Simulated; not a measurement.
# N_i (4-fold void) (−2) in a 54-atom cell of GaN (F-43m), part 2 of 2

One charge state (−2) of a self-interstitial in GaN (F-43m), run in a cell of 54 host atoms with 1 N put in.

Plane-wave PAW DFT, r2SCAN and HSE06; relaxation and single points of a defect supercell at fixed charge in a uniform background.

So far. Step 2 (Relaxing the atoms, r2SCAN): Among the atoms that came to bonding distance: N18–N55 1.51 Å (from 1.95).

## 3. Single point

Level of this step: plane-wave PAW DFT, r2SCAN; single point of a supercell at fixed charge in a uniform background; PAW set soft_1.

This run also reports how far each state near the gap is spread, and the spin density at the nuclei.

qm2_M1.semi/input.yaml

```yaml
crystal:
  checkpoint: "../qm2_M1.relax.run"
  host: checkpoint
total_charge: -2
basis:
  ecutwfc: 500
  xc_grid: 2
hamiltonian:
  xc: r2scan
  pseudopotentials: { kind: paw, paw: { folder: soft_1 } }
kpoints:
  mp_grid: { grid: [2, 2, 2], shift: [0.5, 0.5, 0.5] }
magnetization:
  spin_polarized: true
  initial_magnetization: 1
  spin_locking: { lock_magnetization: hard }
scf:
  occupations: { method: fixed }
  max_iter: 60
output:
  forces: true
  charged_corrections:
    epsilon: 6.0
    static_epsilon: 10.56
    defect_position: [0.166667, 0.833333, 0.833333]
  eigenvalues: true
  eigenstates: { localisation: true }
  efg: {}
checkpoint:
  read: "../qm2_M1.relax.run"
  write: "../qm2_M1.semi.run"
  compress: false
  write_wavefunctions: false
  write_every: 100000
```

The run is started by

```
$ dft run input.yaml --threads 32 --pin off --max-ram 84787MiB --backend cuda --events-out ev --progress --plain --runs-dir out --max-vram 78GiB
```

Numbers of over 12 decimals in the logs are rounded to 6 here.

The program printed:

```text
[...]
crystal.checkpoint: the structure is that of <dir>, a `relax` run, at its step 18: its result, under r2scan at a charge of -2 e; 55 atoms read, 0 with a starting moment; crystal.structure_sha256 for this input is
[...]
device memory: the entry about to start is reckoned to put 18.6 GiB on a device that reports 182.5 GiB free (of which the cap on the GPU budget leaves the run 78.0 GiB)
GPU FFT provider: cuFFT
GPU libraries: cuBLAS 13.8.1, cuFFT 12.4.0, cuSOLVER 12.3.2
GPU matrix products: emulated (plane waves: as basis.precision tells), large ones in fixed point in workspaces of 1.00 GiB
Crystal: 55 atoms, lattice volume = 614.353 Å³
Basis set: ecut = 500 eV, 15593 PW (Γ), exchange–correlation on 144×144×144 points (8 copies of the dense FFT grid, shifted against one another)
Bands: 302, of which v1, the nominal top of the filled ones, is band 247 counted from 1 (246 counted from 0)
Symmetry: 1 space group operations
[...]
k-points: 4 of 8 (time reversal used)
[...]
Stability of the state it starts from, as read at its close in the collinear treatment: not read, because the mixer in use, unlike msr1, does not test its closes by its own steps (another_mixer); its run was given moments
Starting moments: Σ|m| = 1 μB on 55 of 55 sites; this step starts from the density that it was given
[...]
GPU buffer pool allocated for 373248 grid points (all kernels)
GPU transforms: local potential and band sums: pruned to the plane-wave sphere, on 72×72×72
[...]
SCF iter   1: F=—  HF=-113116.978429 eV  |Δ(HF+E_count)|=         —  Δρ=1.33e-6 (↑1.31e-6 ↓1.33e-6)  dr2=1.90e-8  dr2_τ=1.80e-10  dr2_m=1.50e-12  M=1.000 μB ∫|m|=1.082 μB  Hψ=5957
[...]
SCF iter   2: F=-113116.978429 eV  HF=-113116.978429 eV  |Δ(HF+E_count)|=   2.76e-8  Δρ=1.05e-6 (↑1.05e-6 ↓1.04e-6)  dr2=1.23e-8  dr2_τ=1.06e-10  dr2_m=1.82e-13  M=1.000 μB ∫|m|=1.082 μB  Hψ=4420
SCF 1 converged in 2 iterations: F = -113116.978429 eV  dr2 = 1.23e-8
[...]
this state was not tested for a lower state beside it, because the mixer in use, unlike msr1, does not test its closes by its own steps (another_mixer; see scf.mixing.algorithm and scf.lower_state_search)
SCF converged after 2 iterations
Magnetization: 1.0000 μB (247.0000 up, 246.0000 down)
Absolute magnetization: 1.0428 μB (∫|ρ↑−ρ↓|, with the PAW one-centre terms)
[...]
Per-site moments (μB) at R_I (Å): [(0.00221702, 0.799699), (0.021574, 0.804405), (0.00318856, 0.802345), [... 6 left out ...]
Free energy (F): -113116.978429 eV
[...]
Internal energy: -113116.978429 eV  (E = F + TS)
E sigma→0 (E₀):  -113116.978429 eV
Fermi energy:    12.890129 (↑ 13.347849, ↓ 11.145385) eV
[...]
--- Forces (eV/Å), atoms counted from 1 ---
  atom   1  Ga     0.00079981    -0.00121406    -0.00068026
  atom   2  N     -0.00037835     0.00035621     0.00018424
  [... 2 atoms left out ...]
  atom   5  Ga     0.00083447    -0.00131045     0.00054181
  atom   6  N     -0.00016697     0.00088041     0.00067045
  [... 49 more lines of this table ...]
  max |Σ_I F_I| component: 1.07e-3 eV/Å
--- PAW observables at the nuclei: V_zz in 10²¹ V/m², potentials from the cell's mean, atoms counted from 1 ---
  atom   1  Ga V_zz =    -1.769676   η = 0.1726   by run symmetry: allowed
            electrostatic potential = -4135.332373 V   contact ρ = 191346.657928 e/Å³   contact ρ_s (e/Å³): all electrons +0.708377, valence +0.698213
  [...]
--- Charged-cell corrections in eV (Makov–Payne, q = -2.000 e, ε = 6.000 of the electrons, 10.560 with the ions) ---
[...]
E_corr1          = +1.630788  (monopole, q²α_M/2εL)
  F Makov-Payne    = n/a  (the rows are of the electrons' constant alone; dft place-levels tells what screens the charge)
[...]
--- Band table (eV; the first three rows and the last of 8) ---
[...]
```

The job ended after 4.8 s (1 × NVIDIA GB200 with 32 threads of Arm Neoverse V2, shared host; peak memory 2.9 GiB).

States next to the filling edge at the first k-point, on the run's own zero (eigenstates.tsv). The participation number counts the atoms that a state is spread over, of 55; bands count from 0.

```
spin  band  energy (eV)  occupation  participation  largest share on  share
down   240        8.990        1.00           34.9               N46   0.04
down   241        9.257        1.00           13.8               N36   0.16
down   242        9.452        1.00           34.8               N36   0.04
down   243        9.505        1.00           34.1               N54   0.06
down   244       10.707        1.00            5.0               N55   0.31
down   245       10.961        1.00            4.6               N55   0.33
down   246       12.432        0.00           52.8               N10   0.02
down   247       13.964        0.00           46.7              Ga17   0.05
down   248       14.145        0.00           50.9              Ga53   0.03
down   249       14.187        0.00           51.8              Ga27   0.03
down   250       14.421        0.00           47.0               Ga9   0.04
  up   241        9.228        1.00           13.7               N36   0.17
  up   242        9.413        1.00           34.8               N36   0.04
  up   243        9.469        1.00           33.6               N54   0.07
  up   244       10.693        1.00            5.0               N55   0.31
  up   245       10.950        1.00            4.6               N55   0.33
  up   246       12.348        1.00           52.8               N10   0.02
  up   247       13.861        0.00           45.1              Ga17   0.05
  up   248       14.058        0.00           50.0              Ga53   0.03
  up   249       14.126        0.00           51.7              Ga27   0.03
  up   250       14.356        0.00           46.8               Ga9   0.04
  up   251       14.500        0.00           46.5              Ga17   0.04
```

The largest moments in the atoms' spheres: N48 0.02, N52 0.02, N20 0.02, N30 0.02, N34 0.02, N46 0.02 μB.

Contact couplings A = (2/3) μ0 ge μB gN μN ρs / (2S h), for each element's most abundant magnetic isotope:

```
atom  isotope  distance from the centre (Å)  contact spin density (e/Å³)  A (MHz)
Ga27     69Ga                          5.03                         1.07    169.9
 Ga9     69Ga                          5.02                         1.06    169.4
Ga45     69Ga                          6.72                         1.04    166.0
Ga43     69Ga                          5.03                         1.03    164.4
Ga39     69Ga                          5.03                         1.03    164.4
Ga25     69Ga                          3.87                         1.00    160.2
Ga21     69Ga                          3.87                         1.00    160.2
Ga29     69Ga                          5.03                         1.00    159.7
Ga33     69Ga                          5.03                         1.00    159.7
 Ga7     69Ga                          4.99                        0.976    155.7
```

## 4. Single point on the relaxed structure, HSE06

Exact exchange opens the gap and lessens the self-interaction that spreads bound carriers; this run is a single point, since a relaxation would cost many times more. This run also reports how far each state near the gap is spread, and the spin density at the nuclei.

qm2_M1.hybm/input.yaml, as its differences from qm2_M1.semi/input.yaml of step 3:

```diff
@@ -5,6 +5,6 @@
 basis:
-  ecutwfc: 500
+  ecutwfc: 420
   xc_grid: 2
 hamiltonian:
-  xc: r2scan
+  xc: hse06
   pseudopotentials: { kind: paw, paw: { folder: soft_1 } }
@@ -29,4 +29,3 @@
 checkpoint:
-  read: "../qm2_M1.relax.run"
-  write: "../qm2_M1.semi.run"
+  write: "../qm2_M1.hybm.run"
   compress: false
```

The program printed:

```text
[...]
davidson cushion auto → on  (no smearing: the cushion is to keep the highest requested band from converging to the state above it; pin scf.eigensolver.cushion to override)
[...]
Crystal: 55 atoms, lattice volume = 614.353 Å³
Basis set: ecut = 420 eV, 12039 PW (Γ), exchange–correlation on 128×128×128 points (8 copies of the dense FFT grid, shifted against one another)
Bands: 302, of which v1, the nominal top of the filled ones, is band 247 counted from 1 (246 counted from 0)
Symmetry: 1 space group operations
[...]
k-points: 4 of 8 (time reversal used)
[...]
Starting moments: Σ|m| = 1 μB on 55 of 55 sites
[...]
iter 1 solved again at ethr=1.35e-2 eV; its pass at ethr=1.00e-1 eV (dr2=6.68e1 eV) is discarded
[...]
Per-site moments (μB) at R_I (Å): [(0.00202833, 0.799699), (0.018902, 0.804405), (0.0031485, 0.802345), [... 6 left out ...]
Free energy (F): -112900.086473 eV
Frozen-core exchange: fock
[...]
Internal energy: -112900.086473 eV  (E = F + TS)
E sigma→0 (E₀):  -112900.086473 eV
Fermi energy:    13.060961 (↑ 13.445245, ↓ 10.571413) eV
[...]
--- Forces (eV/Å), atoms counted from 1 ---
  atom   1  Ga    -0.01216615     0.00354779     0.00407715
  atom   2  N      0.00640085    -0.00884541    -0.00913635
  [... 2 atoms left out ...]
  atom   5  Ga    -0.01122284     0.00701434    -0.00610898
  atom   6  N     -0.00405781     0.00417515     0.00609845
  [... 49 more lines of this table ...]
  max |Σ_I F_I| component: 4.21e-4 eV/Å
[...]
atom   1  Ga V_zz =    -1.800998   η = 0.1902   by run symmetry: allowed
[...]
E_corr1          = +1.630788  (monopole, q²α_M/2εL)
[...]
--- Band table (eV; the first three rows and the last of 8) ---
[...]
[key lines of the parts left out:]
Magnetization: 1.0000 μB (247.0000 up, 246.0000 down)
```

It took 27 s on 1 × NVIDIA GB200 with 32 threads; peak memory 4 GiB.

Under HSE06 at a 2×2×2 shifted mesh the largest force component on this structure is 0.31 eV/Å, so it isn't at rest in these settings.

The largest moments in the atoms' spheres: N48 0.02, N52 0.02, N20 0.02, N30 0.02, N34 0.02, N2 0.02 μB.

Contact couplings A = (2/3) μ0 ge μB gN μN ρs / (2S h), for each element's most abundant magnetic isotope:

```csv
atom,isotope,distance from the centre (Å),contact spin density (e/Å³),A (MHz)
Ga9,69Ga,5.02,0.979,156.0
Ga27,69Ga,5.03,0.959,152.9
Ga29,69Ga,5.03,0.929,148.1
Ga33,69Ga,5.03,0.929,148.1
Ga43,69Ga,5.03,0.928,148.0
```

From the caveats of place-levels on the HSE06 run of this state at a 2×2×2 shifted mesh, each cut to its opening words:

- charge −2 (1 μB): how wide its charge is, is not read beside other atoms or cores, and a band state would take no correction
- charge −2 (1 μB): a band-filling correction moves a carrier to the host's band edge, which changes its energy by -1.699 eV
- charge −2 (1 μB): its alignment with the host at atomic sites is doubtful: the mean over the far sites moves by +0.0753 eV from their farther parts to their nearer, more than [...]
- charge −2 (1 μB): the far atoms show a dipole or second moment of the defect's charge, for which the correction takes or leaves out 0.162 eV: further moments aren't read, and [...]
- charge −2 (1 μB): flagged: stability check not made

## 5. Summary of results

```yaml
charge: −2
total_moment: 1.00 μB, locked in the input
energy_gained_in_the_first_finished_relaxation_of_this_state_as_set_up: 7.72 eV, from the start as set up
largest_displacement_from_the_places_given_at_the_start_r2scan: 1.20 Å
neighbours_of_n55_r2scan: N 1.51, Ga 1.80, Ga 1.98, Ga 1.98, N 2.54, N 2.77, N 2.77 Å
states_at_the_filling_edge_r2scan_2x2x2_shifted_mesh: highest filled above lowest empty
largest_moment_in_an_atom_s_sphere_r2scan_2x2x2_shifted_mesh: 0.02 μB on N48, 4.9 Å from the centre; 6 others come within a tenth of that
states_at_the_filling_edge_hse06_2x2x2_shifted_mesh: highest filled above lowest empty
largest_moment_in_an_atom_s_sphere_hse06_2x2x2_shifted_mesh: 0.02 μB on N48, 4.9 Å from the centre; 1 other comes within a tenth of that
```

In words: At charge −2 the cell relaxes by 7.72 eV from its start (a figure that depends in part on that start) in its first finished relaxation; after the last one (r2SCAN) atoms stand up to 1.20 Å from the places given at the start. place-levels (HSE06) holds charge −2 at 1 μB, and puts (−1/−2) at 3.10 eV (with band filling) and (−2/−3) at 7.85 eV (with band filling) above the valence top, with a gap of 3.00 eV. The energy fell by 7.717 eV from the randomly displaced start; against the sites as typed, N55 ends farthest off, by 1.20 Å, once the mean shift is taken out. N55 ends 1.20 Å from where it was put, so the defect's name tells the start alone. Under r2SCAN at a 2×2×2 shifted mesh, the highest filled level lies above the lowest empty one, over k-points or spin channels, which fixed occupations don't describe. Under r2SCAN the spin or a carrier reads as spread out; as far as it is, those hyperfine couplings shrink as the cell grows and aren't those of a centre alone. Under HSE06 at a 2×2×2 shifted mesh, the highest filled level lies above the lowest empty one, over k-points or spin channels, which fixed occupations don't describe. Under HSE06 at a 2×2×2 shifted mesh, the place-levels run that reads this state adds a band-filling term of -1.70 eV, which it does where it finds carriers beyond a band edge of the host. Under HSE06 the spin or a carrier reads as spread out; as far as it is, those hyperfine couplings shrink as the cell grows and aren't those of a centre alone. What this leaves open (r2SCAN results): r2SCAN makes the gap too small and tends to spread out bound carriers.

[Logs are printed without paths, hosts, clocks, repeated set-up lines and the standing remarks that a program may print on its own settings, such as how far it seeks lower states.]

[Hosts, paths, dates, database ids (printed as entryN), source tags and the programs' standing remarks are cut or masked in the printed files.]

[A defect's name tells the site on which it was built; relaxed atoms can leave that site.]

[For some hosts the program warned that the k-mesh of the response run may be too coarse for force constants and the static dielectric constant; such warnings are not shown here.]
